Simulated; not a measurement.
**Cs2CdCl4 (I4/mmm): how ε∞ follows the gap**

The empty bands of Cs2CdCl4 (I4/mmm) are shifted up rigidly by Δ, and ε∞ along x is computed for each shift. x, y and z are the Cartesian axes of the input cell.

It takes space group I4/mmm (No. 139, tetragonal). The conventional cell has a = 5.260 Å, b = 5.260 Å, c = 16.880 Å, α = 90.00°, β = 90.00°, γ = 90.00°. Cs on site e is surrounded by 9 Cl at 3.51 to 3.72 Å. Cd on site a has 6 Cl at 2.52 to 2.63 Å as nearest neighbours. Cl on site c has 2 Cd at 2.63 Å as nearest neighbours. Around Cl on site e lie 1 Cd at 2.52 Å.

Method: PBEsol, independent particles, k-mesh 6×6×6 with interpolation inside its cells, Gaussian parameter 0.1 eV.

Launch of the response step: `dft run input.yaml --threads 4 --pin off --max-ram 8192MiB --backend cpu --events-out ev --progress --plain --runs-dir out`. The series took 14.5 min in all, on 4 threads of Intel(R) Xeon(R) Processor @ 2.50GHz (Skylake/Cascade Lake), on a shared host.

| Δ (eV) | ε∞ along x |
| --- | --- |
| 0.00 | 3.268 |
| 0.40 | 3.169 |
| 0.80 | 3.079 |
| 1.20 | 2.997 |
| 1.60 | 2.923 |
| 2.00 | ? |

With one effective transition at E₀ and fixed dipole strength, ε∞ − 1 = A/(E₀ + Δ), so 1/(ε∞ − 1) is linear in Δ.

Working, on the rows shown:

| x = Δ (eV) | y = 1/(ε∞ − 1) |
| --- | --- |
| 0 | 0.440917 |
| 0.4 | 0.461042 |
| 0.8 | 0.481 |
| 1.2 | 0.500751 |
| 1.6 | 0.520021 |

Means: x̄ = 0.8, ȳ = 0.48075. Σ(x − x̄)(y − ȳ) = 0.07917, Σ(x − x̄)² = 1.6. Slope = 0.07917 / 1.6 = 0.04948; intercept = ȳ − slope · x̄ = 0.44116. Turned back into ε∞ along x, the line misses the rows shown by at most 0.0013.

Predict the last column of the withheld row from the fit.

At x = 2 the line gives y = 0.54012, that is 2.851. The run gave 2.854, so the extrapolation is off by 0.0026, 0.6 % of the range in the table.

Refitted with all rows, the slope is 0.04921 and the intercept 0.44131. These give E₀ = intercept/slope = 9.0 eV, far above the least direct gap of 3.85 eV: most of the screening comes from transitions well over the edge. Over the first step ε∞ falls by 8 % per eV. Excitons are left out and so are local fields; PBEsol gaps are as a rule too small. Spin-orbit coupling is left out.
